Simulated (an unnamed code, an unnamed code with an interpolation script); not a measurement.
Rows from a G0W0 calculation on Ba2NaReO6 (Fm-3m) (unnamed code; G0W0 on LDA, plane waves, PAW; PAW set soft_1; 4×4×4 mesh, 591 empty bands, screening to 150 eV, PAW set soft_1 files), in eV. Spin-orbit coupling is left out.

```csv
row,k,band,start,Σx,Σc at the solution,Vxc
A,"(0.000, -0.500, -0.500)",v2,7.727,-26.077,4.410,-21.140
B,Γ,v1,8.397,-25.629,4.364,-20.829
C,Γ,c1,11.162,-17.091,-3.666,-21.931
D,"(0.000, -0.500, -0.500)",v1,8.351,-25.503,4.364,-20.692
E,"(0.000, -0.500, -0.500)",c2,11.624,-18.071,-4.012,-23.327
F,"(0.000, -0.500, -0.500)",c1,10.495,-15.339,-3.881,-20.358
```

**Question.** Work out each quasiparticle level and how far it moved.

The quasiparticle equation reads E = start + Σx + Σc(E) − Vxc.

```
row  E (eV)  shift (eV)
  A   7.200      −0.527
  B   7.962      −0.435
  C  12.336      +1.174
  D   7.905      −0.446
  E  12.869      +1.244
  F  11.632      +1.137
```

Limits: not at the basis limit; no spin polarisation; no spin-orbit coupling.

The run (unnamed code, G0W0, LDA, Ba2NaReO6, 10 atoms, k-mesh 4×4×4, cutoff 420 eV, 591 empty bands, screening cutoff 150 eV, contour deformation) took 6 min on 8 threads of AMD EPYC 7B13 (Zen 3), shared host.

[Paths, hosts, dates, memory and timing lines, banners, echoed tables and standing remarks are left out of the program output.]

[Logs are printed without paths, hosts, clocks, repeated set-up lines and the standing remarks that a program may print on its own settings, such as how far it seeks lower states.]

[Runs of the session that timed out or met a known fault of the program may be left out.]

[Hosts, paths, dates, database ids (printed as entryN), source tags and the programs' standing remarks are cut or masked in the printed files.]
